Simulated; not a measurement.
# V_C in C (Fd-3m), charge −2

Wanted: the geometry of V_C at charge −2 in C (Fd-3m), and the states that it brings. We take a cell of 128 host atoms with 1 C taken out.

Calculated with an electronic-structure code; plane-wave PAW DFT, PBEsol; relaxation and single points of a defect supercell at fixed charge in a uniform background.

**1. The structure**

The cell holds 127 atoms: 127 C. Cell: a = 10.052 Å, b = 10.052 Å, c = 10.052 Å, α = 60.0°, β = 60.0°, γ = 60.0°. It derives from C (space group Fd-3m). Nearest the centre at fractional (0.500, 0.500, 0.500): C85 at 1.54 Å, C54 at 1.54 Å, C78 at 1.54 Å, C84 at 1.54 Å, C77 at 2.51 Å, C53 at 2.51 Å, C55 at 2.51 Å, C83 at 2.51 Å. The cell carries charge −2.

Screening for the image-charge correction: ε∞ = 5.87, ε0 = 5.87, from a response run on this crystal (DFPT, PBEsol) at that run's own cell.

The cell's shortest repeat is 10.1 Å.

The run is spin-polarised, with the moment locked to 2 μB.

**2. Relaxing the atoms, PBEsol**

Random displacements of about 0.05 Å break the site symmetry at the start, so that the relaxation can reach a distorted minimum if there is one. Forces are taken at one point at (¼, ¼, ¼). The cell holds 2 electrons more than the neutral one, with a uniform background that keeps it neutral on the whole. The moment is locked at 2 μB to get this spin state; other moments, where tried, are runs of their own.

qm2_M2.relax/input.yaml

```yaml
crystal:
  lattice:
    - [0.0, 1.77688093, 1.77688093]
    - [1.77688093, 0.0, 1.77688093]
    - [1.77688093, 1.77688093, 0.0]
  atoms:
    - { symbol: C, position: [0.0, 0.0, 0.0] }
    - { symbol: C, position: [0.25, 0.25, 0.25] }
  supercell: [4, 4, 4]
  defects: [{ vacancy: 84 }]
total_charge: -2
basis:
  ecutwfc: 420
  xc_grid: 2
hamiltonian:
  xc: pbesol
  pseudopotentials: { kind: paw, paw: { folder: soft_1 }, xc_functional: pbe }
kpoints:
  mp_grid: { grid: [1, 1, 1], shift: [0.25, 0.25, 0.25] }
magnetization:
  spin_polarized: true
  initial_magnetization: 2
  spin_locking: { lock_magnetization: hard }
scf:
  occupations: { method: fixed }
  max_iter: 100
output:
  forces: true
  charged_corrections: { epsilon: 5.87, static_epsilon: 5.87 }
relax:
  f_tol: 0.02
  max_steps: 80
  random_displacement: { amplitude: 0.05, seed: 2441 }
checkpoint:
  write: "../qm2_M2.relax.run"
  compress: false
  write_wavefunctions: true
  write_every: 100000
```

Started as:

```bash
dft run input.yaml --threads 8 --pin off --max-ram 15073MiB --backend cpu --events-out ev --progress --plain --runs-dir out
```

Numbers of over 12 decimals in the logs are rounded to 6 here.

The program printed:

```text
[... repeated set-up lines and file paths are left out, and long positions are rounded to six places ...]
Engine: dft, aarch64-unknown-linux-gnu
Pseudopotentials: kind: paw
Pseudopotential: C, paw, valence charge 4, recommended cutoff 420 eV (normal), soft_1/C.paw
Functional definition: PBEsol
  exchange = pbesol_x
  correlation = pbesol_c
Crystal: 127 atoms, lattice volume = 718.100 Å³
Basis set: ecut = 420 eV, 14163 PW (Γ), exchange–correlation on 144×144×144 points (8 copies of the dense FFT grid, shifted against one another)
Bands: 383, of which v1, the nominal top of the filled ones, is band 255 counted from 1 (254 counted from 0)
Symmetry: 1 space group operations
k-points: 1
Non-local potential: C, projectors of the file, l = 0: 2, l = 1: 2, l = 2: 1
PAW form: soft (Blöchl's): semilocal exchange-correlation on the pseudo side does not see the compensation charge
PAW frozen core: C, regenerated for the run's functional, and the local potential with it (the file was generated under x = pbe(κ = 0.804, μ = 0.219515), c = pbe(β = 0.066725))
PAW one-centre angular grid: C, 110 points (default); XC on 64 Gauss nodes
Initial density: superposition of atomic densities (chi_scale 0.1, normalization cell)
Starting moments: Σ|m| = 2 μB on 127 of 127 sites
Initial wavefunctions: pseudopotential atomic-orbital guess
Functional: x = pbesol(κ = 0.804, μ = 0.123457), c = pbesol(β = 0.046)
SCF iter   1: F=—  HF=-31315.077719 eV  |F-HF|=—  |Δ(HF+E_count)|=         —  Δρ=7.05e-2 (↑7.05e-2 ↓6.97e-2)  dr2=1.00e2  dr2_m=6.03e-1  M=2.000 μB ∫|m|=2.005 μB  β_m=0.30  ethr=3.10e-3  ⟨swp⟩=4.0  Hψ=2596  notcnv=0  defer=238
preconditioner: auto → Resta (q_TF=auto, 2.577 Å⁻¹)  ε∞=4.3  [insulator: Δε(μ)=0.178 eV  Ē_g=17.163 eV  n_scr=180 (ndim 8)  ℏωp=31.3 eV  f_vac=0.000  ε∞_Penn≈4.3]
spin=Collinear: Resta preconditioning applied to the charge; magnetization (m = ρ↑ − ρ↓) channel mixes plain (no charge-response kernel on spin).
SCF iter   2: F=—  HF=-31297.474224 eV  |F-HF|=—  |Δ(HF+E_count)|=    1.76e1  Δρ=5.14e-2 (↑5.09e-2 ↓5.14e-2)  dr2=5.37e1  dr2_m=3.95e-1  M=2.000 μB ∫|m|=2.015 μB  β_m=0.65  ethr=3.10e-3  ⟨swp⟩=3.5  Hψ=1301  notcnv=0  defer=248
SCF iter   3: F=—  HF=-31281.492351 eV  |F-HF|=—  |Δ(HF+E_count)|=    1.60e1  Δρ=3.24e-2 (↑1.85e-2 ↓3.24e-2)  dr2=2.83e1  dr2_m=5.33e-1  M=2.000 μB ∫|m|=2.199 μB  β_m=0.53  ethr=3.10e-3  ⟨swp⟩=3.0  Hψ=1217  notcnv=0  defer=246
SCF iter   4: F=—  HF=-31278.064837 eV  |F-HF|=—  |Δ(HF+E_count)|=    3.43e0  Δρ=2.04e-2 (↑5.00e-3 ↓2.04e-2)  dr2=5.18e0  dr2_m=6.48e-1  M=2.000 μB ∫|m|=2.201 μB  β_m=0.50  ethr=3.10e-3  ⟨swp⟩=2.5  Hψ=735  notcnv=0  defer=250
SCF iter   5: F=—  HF=-31277.845635 eV  |F-HF|=—  |Δ(HF+E_count)|=   2.19e-1  Δρ=1.48e-2 (↑2.84e-3 ↓1.48e-2)  dr2=2.41e0  dr2_m=3.61e-1  M=2.000 μB ∫|m|=2.188 μB  β_m=0.75  ethr=1.02e-3  ⟨swp⟩=2.0  Hψ=804  notcnv=0  defer=250
SCF iter   6: F=—  HF=-31277.782301 eV  |F-HF|=—  |Δ(HF+E_count)|=   6.33e-2  Δρ=2.79e-3 (↑1.74e-3 ↓2.79e-3)  dr2=1.51e-1  dr2_m=1.06e-2  M=2.000 μB ∫|m|=2.169 μB  β_m=0.79  ethr=4.73e-4  ⟨swp⟩=3.5  Hψ=927  notcnv=0  defer=252
SCF iter   7: F=—  HF=-31277.785687 eV  |F-HF|=—  |Δ(HF+E_count)|=   3.39e-3  Δρ=3.12e-3 (↑7.00e-4 ↓3.12e-3)  dr2=1.54e-1  dr2_m=1.47e-2  M=2.000 μB ∫|m|=2.181 μB  β_m=0.79  ethr=2.96e-5  ⟨swp⟩=3.0  Hψ=859  notcnv=0  defer=252
SCF iter   8: F=—  HF=-31277.777489 eV  |F-HF|=—  |Δ(HF+E_count)|=   8.20e-3  Δρ=1.07e-3 (↑3.60e-4 ↓1.07e-3)  dr2=1.32e-2  dr2_m=2.23e-3  M=2.000 μB ∫|m|=2.177 μB  β_m=0.77  ethr=2.96e-5  ⟨swp⟩=3.0  Hψ=572  notcnv=0  defer=252
SCF iter   9: F=—  HF=-31277.777900 eV  |F-HF|=—  |Δ(HF+E_count)|=   4.11e-4  Δρ=2.02e-3 (↑1.55e-4 ↓2.02e-3)  dr2=4.59e-2  dr2_m=7.13e-3  M=2.000 μB ∫|m|=2.175 μB  β_m=0.77  ethr=2.59e-6  ⟨swp⟩=2.0  Hψ=611  notcnv=0  defer=252
SCF iter  10: F=—  HF=-31277.778004 eV  |F-HF|=—  |Δ(HF+E_count)|=   1.04e-4  Δρ=1.13e-3 (↑8.70e-5 ↓1.13e-3)  dr2=1.55e-2  dr2_m=2.10e-3  M=2.000 μB ∫|m|=2.173 μB  β_m=0.66  ethr=2.59e-6  ⟨swp⟩=3.0  Hψ=792  notcnv=0  defer=249
SCF iter  11: F=—  HF=-31277.777656 eV  |F-HF|=—  |Δ(HF+E_count)|=   3.49e-4  Δρ=2.59e-4 (↑3.89e-5 ↓2.59e-4)  dr2=7.72e-4  dr2_m=1.14e-4  M=2.000 μB ∫|m|=2.173 μB  β_m=0.80  ethr=2.59e-6  ⟨swp⟩=2.0  Hψ=657  notcnv=0  defer=239
SCF iter  12: F=—  HF=-31277.776976 eV  |F-HF|=—  |Δ(HF+E_count)|=   6.80e-4  Δρ=1.33e-4 (↑2.37e-5 ↓1.33e-4)  dr2=2.57e-4  dr2_m=2.52e-5  M=2.000 μB ∫|m|=2.174 μB  β_m=0.75  ethr=1.51e-7  ⟨swp⟩=2.5  Hψ=812  notcnv=0  defer=239
SCF iter  13: F=—  HF=-31277.776965 eV  |F-HF|=—  |Δ(HF+E_count)|=   1.14e-5  Δρ=1.19e-4 (↑8.28e-6 ↓1.19e-4)  dr2=1.76e-4  dr2_m=2.32e-5  M=2.000 μB ∫|m|=2.174 μB  β_m=0.70  ethr=5.03e-8  ⟨swp⟩=2.5  Hψ=601  notcnv=0  defer=239
SCF iter  14: F=—  HF=-31277.776959 eV  |F-HF|=—  |Δ(HF+E_count)|=   5.23e-6  Δρ=3.60e-5 (↑3.70e-6 ↓3.60e-5)  dr2=1.51e-5  dr2_m=2.22e-6  M=2.000 μB ∫|m|=2.174 μB  β_m=0.85  ethr=3.46e-8  ⟨swp⟩=2.5  Hψ=567  notcnv=0  defer=239
SCF iter  15: F=—  HF=-31277.776959 eV  |F-HF|=—  |Δ(HF+E_count)|=   2.98e-7  Δρ=1.71e-5 (↑1.59e-6 ↓1.71e-5)  dr2=3.44e-6  dr2_m=5.06e-7  M=2.000 μB ∫|m|=2.174 μB  β_m=0.88  ethr=1.96e-9  ⟨swp⟩=3.5  Hψ=1500  notcnv=0
SCF iter  16: F=-31277.776959 eV  HF=-31277.776959 eV  |F-HF|=1.48e-7  |Δ(HF+E_count)|=   4.59e-8  Δρ=4.19e-6 (↑6.24e-7 ↓4.19e-6)  dr2=2.14e-7  dr2_m=3.22e-8  M=2.000 μB ∫|m|=2.174 μB  ethr=6.75e-10  ⟨swp⟩=2.5  Hψ=1236  notcnv=0
SCF 1 converged in 16 iterations: F = -31277.776959 eV  dr2 = 2.14e-7
  greatest PAW one-centre occupation: 0.673 electrons in one spin orbital (limit 2), on the C atom at site 53 (counted from 0), in its partial waves of l = 0
relax step   1: F+E_penalty+E_count = -31277.77695890 eV  Δ(F+E_penalty+E_count) = +0.000e0 eV  max|allowed force component| = 3.207e0 eV/Å  Δτ_max = 0.0000 Å  (16 SCF iters, dr2 threshold 1.00e-5 eV, accepted)
[... the SCF cycles and remarks between the steps are left out from here to the last step ...]
relax step   2: F+E_penalty+E_count = -31283.83209592 eV  Δ(F+E_penalty+E_count) = -6.055e0 eV  max|allowed force component| = 1.851e0 eV/Å  Δτ_max = 0.0736 Å  (8 SCF iters, dr2 threshold 1.00e-4 eV, accepted)
relax step   3: F+E_penalty+E_count = -31285.28542591 eV  Δ(F+E_penalty+E_count) = -1.453e0 eV  max|allowed force component| = 2.896e-1 eV/Å  Δτ_max = 0.0506 Å  (8 SCF iters, dr2 threshold 1.00e-4 eV, accepted)
relax step   4: F+E_penalty+E_count = -31285.23721356 eV  Δ(F+E_penalty+E_count) = +4.821e-2 eV  max|allowed force component| = 6.222e-1 eV/Å  Δτ_max = 0.0226 Å  (9 SCF iters, dr2 threshold 5.24e-6 eV, rejected (line search))
relax step   5: F+E_penalty+E_count = -31285.29961816 eV  Δ(F+E_penalty+E_count) = -1.419e-2 eV  max|allowed force component| = 2.480e-2 eV/Å  Δτ_max = 0.0086 Å  (10 SCF iters, accepted)
SCF iter   1: F=—  HF=-31285.300511 eV  |F-HF|=—  |Δ(HF+E_count)|=         —  Δρ=8.23e-5 (↑6.36e-5 ↓8.23e-5)  dr2=1.14e-4  dr2_m=7.05e-6  M=2.000 μB ∫|m|=2.216 μB  β_m=0.30  ethr=2.76e-7  ⟨swp⟩=4.0  Hψ=1417  notcnv=0  defer=250
SCF iter   2: F=—  HF=-31285.300501 eV  |F-HF|=—  |Δ(HF+E_count)|=   1.05e-5  Δρ=4.47e-5 (↑4.47e-5 ↓4.02e-5)  dr2=3.00e-5  dr2_m=8.83e-7  M=2.000 μB ∫|m|=2.216 μB  β_m=0.39  ethr=2.23e-8  ⟨swp⟩=2.0  Hψ=793  notcnv=0  defer=239
SCF iter   3: F=—  HF=-31285.299776 eV  |F-HF|=—  |Δ(HF+E_count)|=   7.25e-4  Δρ=2.91e-5 (↑2.50e-5 ↓2.91e-5)  dr2=1.30e-5  dr2_m=9.23e-7  M=2.000 μB ∫|m|=2.216 μB  β_m=0.50  ethr=5.88e-9  ⟨swp⟩=2.0  Hψ=625  notcnv=0  defer=239
SCF iter   4: F=—  HF=-31285.299773 eV  |F-HF|=—  |Δ(HF+E_count)|=   2.67e-6  Δρ=8.34e-6 (↑4.55e-6 ↓8.34e-6)  dr2=1.20e-6  dr2_m=9.15e-8  M=2.000 μB ∫|m|=2.216 μB  β_m=0.50  ethr=2.54e-9  ⟨swp⟩=3.0  Hψ=997  notcnv=0  defer=239
SCF iter   5: F=—  HF=-31285.299773 eV  |F-HF|=—  |Δ(HF+E_count)|=   8.97e-8  Δρ=4.10e-6 (↑2.26e-6 ↓4.10e-6)  dr2=3.08e-7  dr2_m=2.09e-8  M=2.000 μB ∫|m|=2.216 μB  β_m=0.49  ethr=2.36e-10  ⟨swp⟩=2.5  Hψ=755  notcnv=0  defer=239
iter 6 did not close the SCF: its close was put off for a magnetic moment that had not settled (scf_convergence_deferred on its scf_iter line)
SCF iter   6: F=-31285.299773 eV  HF=-31285.299773 eV  |F-HF|=2.95e-8  |Δ(HF+E_count)|=   2.11e-8  Δρ=1.70e-6 (↑1.05e-6 ↓1.70e-6)  dr2=5.29e-8  dr2_m=4.46e-9  M=2.000 μB ∫|m|=2.216 μB  β_m=0.66  ethr=1.96e-11  ⟨swp⟩=3.5  Hψ=1637  notcnv=0
SCF iter   7: F=-31285.299773 eV  HF=-31285.299773 eV  |F-HF|=1.65e-9  |Δ(HF+E_count)|=   2.15e-9  Δρ=4.53e-7 (↑2.39e-7 ↓4.53e-7)  dr2=3.26e-9  dr2_m=3.50e-10  M=2.000 μB ∫|m|=2.216 μB  ethr=1.04e-11  ⟨swp⟩=1.0  Hψ=1669  notcnv=0
SCF 6 converged in 7 iterations: F = -31285.299773 eV  dr2 = 3.26e-9
relax step   6: F+E_penalty+E_count = -31285.29977276 eV  Δ(F+E_penalty+E_count) = -1.546e-4 eV  max|allowed force component| = 8.584e-3 eV/Å  Δτ_max = 0.0010 Å  (7 SCF iters, accepted)
NSCF: frozen V_eff on 1 k-points
the band table was solved once a step of the walk had ended and its energy, with any forces and stress, was formed, with the checks that follow a solve (3732 applications of the Hamiltonian). They found nothing against the state; [...]
SCF converged after 7 iterations
Stability checked in part: among states of this total moment the steps that led to this state did not find it unstable. No probe was made; neither looks for a lower state of another moment (fixed_total_moment; see scf.lower_state_search)
Magnetization: 2.0000 μB (256.0000 up, 254.0000 down)
Absolute magnetization: 2.2179 μB (∫|ρ↑−ρ↓|, with the PAW one-centre terms)
Spin contamination: 0.0085 ħ² per cell (⟨S²⟩ above its minimum at these occupations)
Per-site moments (μB) at R_I (Å): [(-0.000137013, 0.634789), (0.000750177, 0.634667), (-0.000174263, 0.634691), [... 124 left out ...]
Free energy (F): -31285.299773 eV
Harris-Foulkes:  -31285.299773 eV  (|F-HF|=1.65e-9)
Internal energy: -31285.299773 eV  (E = F + TS)
E sigma→0 (E₀):  -31285.299773 eV
Fermi energy:    16.307422 (↑ 15.947538, ↓ 16.307422) eV
--- Per-component energies (eV) ---
  E_band       = 2222.376843
  E_kinetic    = 11494.627311
  E_local      = -7186.589066  (includes V_loc(G=0)·N_el)
  E_nonlocal   = 2925.688331
  E_hartree    = 1741.861964
  E_xc         = -6050.189271
  E_vxc        = -7497.003968  (∫ρ·V_xc dr)
  E_paw        = -12207.184591  (= ΣΔE_a)
  E_vpaw       = -998.072085  (= ΣTr[D̂ρ^β])
  E_aug_tail   = 0.002596  (compensation charges beyond the density's cutoff)
  E_ewald      = -22006.196810
  E_core_change = 2.679762  (= ΣΔE_core)
  E_smearing   = -0.000000  (= −TS)
  E_closure    = 0.000000  (closes the sum)
  E_deformation_potential = -43.275787  (in the stress; not in F)
  Σ components = -31285.299773   (vs F -31285.299773, Δ=0.00e0)
--- Forces (eV/Å), atoms counted from 1 ---
  atom   1  C     -0.00032139     0.00073906     0.00036942
  atom   2  C     -0.00080070     0.00016194    -0.00115107
  [... 50 atoms left out ...]
  atom  53  C      0.00204292    -0.00001026     0.00026673
  atom  54  C     -0.00085953    -0.00189154    -0.00310619
  atom  55  C      0.00088065    -0.00017434    -0.00018634
  [... 5 atoms left out ...]
  atom  61  C     -0.00206188     0.00212559     0.00087385
  [... 16 atoms left out ...]
  atom  78  C     -0.00143761     0.00344507    -0.00761144
  atom  79  C     -0.00057447    -0.00398156     0.00151638
  [... 4 atoms left out ...]
  atom  84  C     -0.00672127    -0.00858407     0.00557898
  atom  85  C      0.00431220     0.00455666     0.00215341
  [... 6 atoms left out ...]
  atom  92  C     -0.00382308    -0.00020108    -0.00375805
  [... 15 atoms left out ...]
  atom 108  C      0.00142507    -0.00363376     0.00223245
  [... 19 atoms left out ...]
  max |Σ_I F_I| component: 3.83e-6 eV/Å
--- Charged-cell corrections in eV (Makov–Payne, q = -2.000 e, ε = 5.870) ---
  F (periodic)     = -31285.299773  (uncorrected; the corrections below are reported, never added to it)
  E_corr1          = +1.582420  (monopole, q²α_M/2εL)
  F Makov-Payne    = -31283.717353  (F + E_corr1; no measured alignment; for a localised charge, not one spread in a band: unchecked)
  no potential alignment in this run, which stands beside a crystal: run the host's input off dft write-host-input, and read the two finished runs by dft place-levels (neither reads a slab, a wire or a sheet, whose cell leaves a vacuum)
--- Band table (eV) ---
  k-point 0 ↑: bands = ["-8.2656", "-7.4000", "-6.8548", "-6.8512", [... 375 left out ...] "24.2548", "24.2648", "24.2690", "24.3219"]
  k-point 0 ↓: bands = ["-8.2562", "-7.3904", "-6.8498", "-6.8424", [... 375 left out ...] "24.2627", "24.2723", "24.2762", "24.3431"]
--- Relaxed structure (6 steps of the walk, 5 accepted, 0 SCFs on fresh bases) ---
  F+E_penalty+E_count = -31285.29977276 eV   max|allowed force component| = 8.584e-3 eV/Å
  atoms:
    - { symbol: C, position: [-7.58360381746151e-5, 0.000308, -0.000187] }
    - { symbol: C, position: [0.062706, 0.062858, 0.062358] }
    [... 50 atoms left out ...]
    - { symbol: C, position: [0.252002, 0.501024, 0.500529] }
    - { symbol: C, position: [0.301828, 0.567368, 0.566862] }
    - { symbol: C, position: [0.251159, 0.501358, 0.747975] }
    [... 5 atoms left out ...]
    - { symbol: C, position: [0.251145, 0.748482, 0.500864] }
    [... 16 atoms left out ...]
    - { symbol: C, position: [0.566853, 0.300045, 0.563972] }
    - { symbol: C, position: [0.500761, 0.252426, 0.745816] }
    [... 4 atoms left out ...]
    - { symbol: C, position: [0.566831, 0.564462, 0.299597] }
    - { symbol: C, position: [0.564085, 0.569136, 0.568627] }
    [... 6 atoms left out ...]
    - { symbol: C, position: [0.500954, 0.747808, 0.502316] }
    [... 15 atoms left out ...]
    - { symbol: C, position: [0.747681, 0.251020, 0.499869] }
    [... 19 atoms left out ...]
```

Elapsed: 4.1 min, on 8 threads of Arm Neoverse N1, shared host; peak memory 3.3 GiB.

The steps of the relaxation:

| step | energy less that of the first step (eV) | largest force component (eV/Å) |
| --- | --- | --- |
| 1 | 0.0000 | 3.2067 |
| 2 | -6.0551 | 1.8512 |
| 3 | -7.5085 | 0.2896 |
| 4 | -7.4603 | 0.6221 |
| 5 | -7.5227 | 0.0248 |
| 6 | -7.5228 | 0.0086 |

Relaxation step 4 was tried and not accepted.

The atoms that moved most (Å, from the sites as typed, ahead of the random displacement, the mean shift of all atoms taken out):

| atom | dx | dy | dz | length |
| --- | --- | --- | --- | --- |
| C85 | 0.089 | 0.056 | 0.056 | 0.119 |
| C78 | -0.079 | 0.042 | -0.060 | 0.108 |
| C84 | -0.079 | -0.060 | 0.042 | 0.108 |
| C54 | 0.064 | -0.044 | -0.044 | 0.089 |
| C116 | 0.027 | -0.022 | -0.023 | 0.042 |
| C79 | -0.014 | -0.023 | 0.020 | 0.034 |
| C90 | -0.014 | 0.020 | -0.023 | 0.034 |
| C53 | 0.010 | 0.019 | 0.019 | 0.029 |

The largest force component ends at 0.0086 eV/Å, within the tolerance of 0.02 eV/Å. The energy fell by 7.52 eV, counted from the randomly displaced start.

The atoms nearest to the centre after the run:

| atom | distance (Å) |
| --- | --- |
| C54 | 1.627 |
| C78 | 1.641 |
| C84 | 1.645 |
| C85 | 1.657 |
| C79 | 2.480 |
| C116 | 2.482 |
| C90 | 2.485 |
| C53 | 2.485 |
| C108 | 2.496 |
| C55 | 2.497 |
| C114 | 2.499 |
| C61 | 2.500 |
| C86 | 2.505 |
| C92 | 2.507 |
| C77 | 2.507 |
| C83 | 2.510 |

[end of part 1 of 2]

[Logs are printed without paths, hosts, clocks, repeated set-up lines and the standing remarks that a program may print on its own settings, such as how far it seeks lower states.]

[Hosts, paths, dates, database ids (printed as entryN), source tags and the programs' standing remarks are cut or masked in the printed files.]

[A defect's name tells the site on which it was built; relaxed atoms can leave that site.]

[For some hosts the program warned that the k-mesh of the response run may be too coarse for force constants and the static dielectric constant; such warnings are not shown here.]
